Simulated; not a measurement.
# PbF4 (model structure): what the settings do to the optical spectrum, part 2 of 2

Settings are changed, step by step, from a base run on PbF4 (model structure). The cell was made here by substitution or stacking, whether or not such a phase is known.

DFT, PBE, plane-wave PAW, default files, scalar-relativistic, independent-particle optical response without local fields.

So far. Step 4 (Coarser mesh, 6×6×1): The static polarisability stays at 0.659 Å, the least direct gap stays at 2.76 eV, the onset stays at 3.03 eV and the strongest peak stays at 9.13 eV, in 48 % of the base run's time. Step 5 (Functional LDA): The static polarisability goes from 0.659 to 0.689 Å, the least direct gap goes from 2.76 to 2.63 eV, the onset goes from 3.03 to 2.90 eV and the strongest peak goes from 9.13 to 8.93 eV, at about the same cost.

### Step 7. Functional r2SCAN

r2SCAN is a meta-GGA; through the kinetic-energy density it tends to open gaps somewhat over a GGA.

This step: DFT, r2SCAN, plane-wave PAW, default files, scalar-relativistic, independent-particle optical response without local fields.

File input.yaml:

```yaml
crystal:
  lattice:
    - [4.3852995065, 0.0, 0.0]
    - [4.3852995065, 4.3852995065, 0.0]
    - [0.0, 0.0, 18.96]
  atoms:
    - { symbol: Pb, position: [0.0, 0.0, 0.5] }
    - { symbol: F, position: [0.5, 0.5, 0.5] }
    - { symbol: F, position: [0.5, 0.0, 0.5] }
    - { symbol: F, position: [0.0, 0.0, 0.6044207312] }
    - { symbol: F, position: [0.0, 0.0, 0.3955792688] }
kpoints:
  mp_grid: { grid: [9, 9, 1] }
scf:
  occupations: { method: fixed }
hamiltonian:
  xc: r2scan
  pseudopotentials: { kind: paw }
output:
  optics:
    e_range: [0, 15]
    de: 0.05
    sigma: 0.15
    nscf_kmesh: { grid: [12, 12, 1] }
    bands: { spectra_wanted_up_to: 15 }
```

On the command line:

```bash
dft run input.yaml --threads 4 --pin off --max-ram 8192MiB --backend cpu --events-out ev --progress --plain --runs-dir out
```

It took 42 s on 4 threads of Intel Xeon Platinum 8488C (Sapphire Rapids), shared host; peak memory 2.2 GiB.

Read-outs, printed or worked out from the files:

| Quantity | Value |
| --- | --- |
| static polarisability along x | 0.5601 Å |
| onset (0.5 % absorbance, or the direct gap if higher) | 3.596 eV |
| strongest absorbance peak | 9.877 eV |
| peak absorbance | 4.777 % |
| least direct gap on the mesh | 3.308 eV |
| bands summed | 56 |
| spectra valid up to | 19.98 eV |
| electrons in the f-sum | 10.65 |

The absorbance of the free sheet has structure finer than the step of the table below, so its rows give means over 0.5 eV, whole bins alone (the curve runs from 0 to 15 eV). Peaks (eV: height): base run 4.25: 2.38, 4.95: 2.93, 6.15: 4.54, 9.15: 5.75, 9.85: 4.59, 12.05: 3.31, 14.40: 3.53; functional r2SCAN 4.80: 2.73, 5.45: 2.49, 6.70: 4.54, 9.90: 4.76, 10.80: 4.28, 13.00: 3.63, 14.05: 2.98.

The runs together. Table of absorbance of the free sheet by photon energy; means over each step:

```
photon energy (eV)  base run (%)  functional r2SCAN (%)
               2.0             0                      0
               2.5       0.00698                      0
               3.0         0.400                0.00219
               3.5          1.03                  0.338
               4.0          1.92                  0.843
               4.5          1.86                   2.05
               5.0          2.24                   2.11
               5.5         0.558                   1.95
               6.0          2.89                  0.497
               6.5          2.16                   2.39
               7.0         0.965                   2.55
               7.5         0.239                   1.09
               8.0        0.0263                  0.334
               8.5        0.0586                 0.0399
               9.0          3.64                 0.0302
               9.5          4.10                   1.08
              10.0          4.19                   4.18
              10.5          3.70                   3.63
              11.0          2.55                   3.78
              11.5          2.43                   3.47
              12.0          3.12                   2.65
              12.5          2.44                   2.24
              13.0          2.54                   3.30
              13.5          2.30                   2.37
              14.0          2.08                   2.65
              14.5          3.32                   2.24
```

The static polarisability goes from 0.659 to 0.560 Å, the least direct gap goes from 2.76 to 3.31 eV, the onset goes from 3.03 to 3.60 eV and the strongest peak goes from 9.13 to 9.88 eV, at 2.3 times the base run's time.

### Step 8. Uniaxial strain, x -4.0 %

How does the response follow a deformation of the cell?

This step: DFT, PBE, plane-wave PAW, default files, scalar-relativistic, independent-particle optical response without local fields.

Edit input.yaml of step 7 so:

```diff
@@ -2,4 +2,4 @@
   lattice:
-    - [4.3852995065, 0.0, 0.0]
-    - [4.3852995065, 4.3852995065, 0.0]
+    - [4.2098875262, 0.0, 0.0]
+    - [4.2098875262, 4.3852995065, 0.0]
     - [0.0, 0.0, 18.96]
@@ -16,3 +16,3 @@
 hamiltonian:
-  xc: r2scan
+  xc: pbe
   pseudopotentials: { kind: paw }
```

The job ended after 30 s (4 threads; peak memory 1.7 GiB; 1.9 min of CPU time).

Numbers from this step:

| Property | Result |
| --- | --- |
| static polarisability along x | 0.6405 Å |
| onset (0.5 % absorbance, or the direct gap if higher) | 3.514 eV |
| strongest absorbance peak | 9.476 eV |
| peak absorbance | 5.677 % |
| least direct gap on the mesh | 2.818 eV |
| bands summed | 59 |
| spectra valid up to | 20.30 eV |
| program's estimate of the k-sum error in Im epsilon | 0.06 % |
| electrons in the f-sum | 11.64 |

The atoms keep their fractional positions in the strained cell; they aren't relaxed.

The static polarisability goes from 0.659 to 0.641 Å, the least direct gap goes from 2.76 to 2.82 eV, the onset goes from 3.03 to 3.51 eV and the strongest peak goes from 9.13 to 9.48 eV, at 1.7 times the base run's time.

### Step 9. The ladder

Missteps, static runs and runs along another axis are left out of this table.

Times are for 4 threads of Intel Xeon Platinum 8488C (Sapphire Rapids), shared host. The series side by side:

```
no.                        run  static polarisability along x (Å)  least direct gap on the mesh (eV)  onset (0.5 % absorbance, or the direct gap if higher) (eV)  strongest absorbance peak (eV)   time  memory (GiB)
  1                   spectrum                             0.6589                              2.757                                                       3.030                           9.127   18 s           1.3
  2        coarser mesh, 6×6×1                             0.6592                              2.757                                                       3.031                           9.128  8.5 s           1.2
  3             functional LDA                             0.6888                              2.628                                                       2.897                           8.927   18 s           1.3
  4          functional r2SCAN                             0.5601                              3.308                                                       3.596                           9.877   42 s           2.2
  5  uniaxial strain, x -4.0 %                             0.6405                              2.818                                                       3.514                           9.476   30 s           1.7
```

### Step 10. Results

* static polarisability along x: 0.659 Å
* onset (0.5 % absorbance, or the direct gap if higher): 3.03 eV
* strongest absorbance peak: 9.13 eV
* peak absorbance: 5.79 %

What this shows: The static polarisability, missteps apart, moves most in “functional r2SCAN” (-15 %), “functional LDA” (+5 %) and “uniaxial strain, x -4.0 %” (-3 %). It changes by under 1 % in “coarser mesh, 6×6×1”. In the base run the highest peak of the absorbance is 5.8 % of normally incident light, at 9.13 eV (E ∥ x, up to 15 eV). Across the runs of step 9 the static polarisability along x runs from 0.560 Å (functional r2SCAN) to 0.689 Å (functional LDA), while the wall time spans a factor of 4.9. Excitons and phonon-assisted transitions are missing, and so are local fields; PBE gaps are as a rule too small, which pulls the onset down and the polarisability up, while the missing spin-orbit coupling works the other way with such heavy atoms. In the base run ε includes the program's bounded estimate of what the bands above those summed add. Spin-orbit coupling is left out although heavy atoms are present. In the base run the cell is 19.0 Å high, and the in-plane polarisability is (ε − 1) times that height over 4π; a run in another cell uses its own height.

[Logs are printed without paths, hosts, clocks, repeated set-up lines and the standing remarks that a program may print on its own settings, such as how far it seeks lower states.]

[Hosts, paths, dates, database ids (printed as entryN), source tags and the programs' standing remarks are cut or masked in the printed files.]
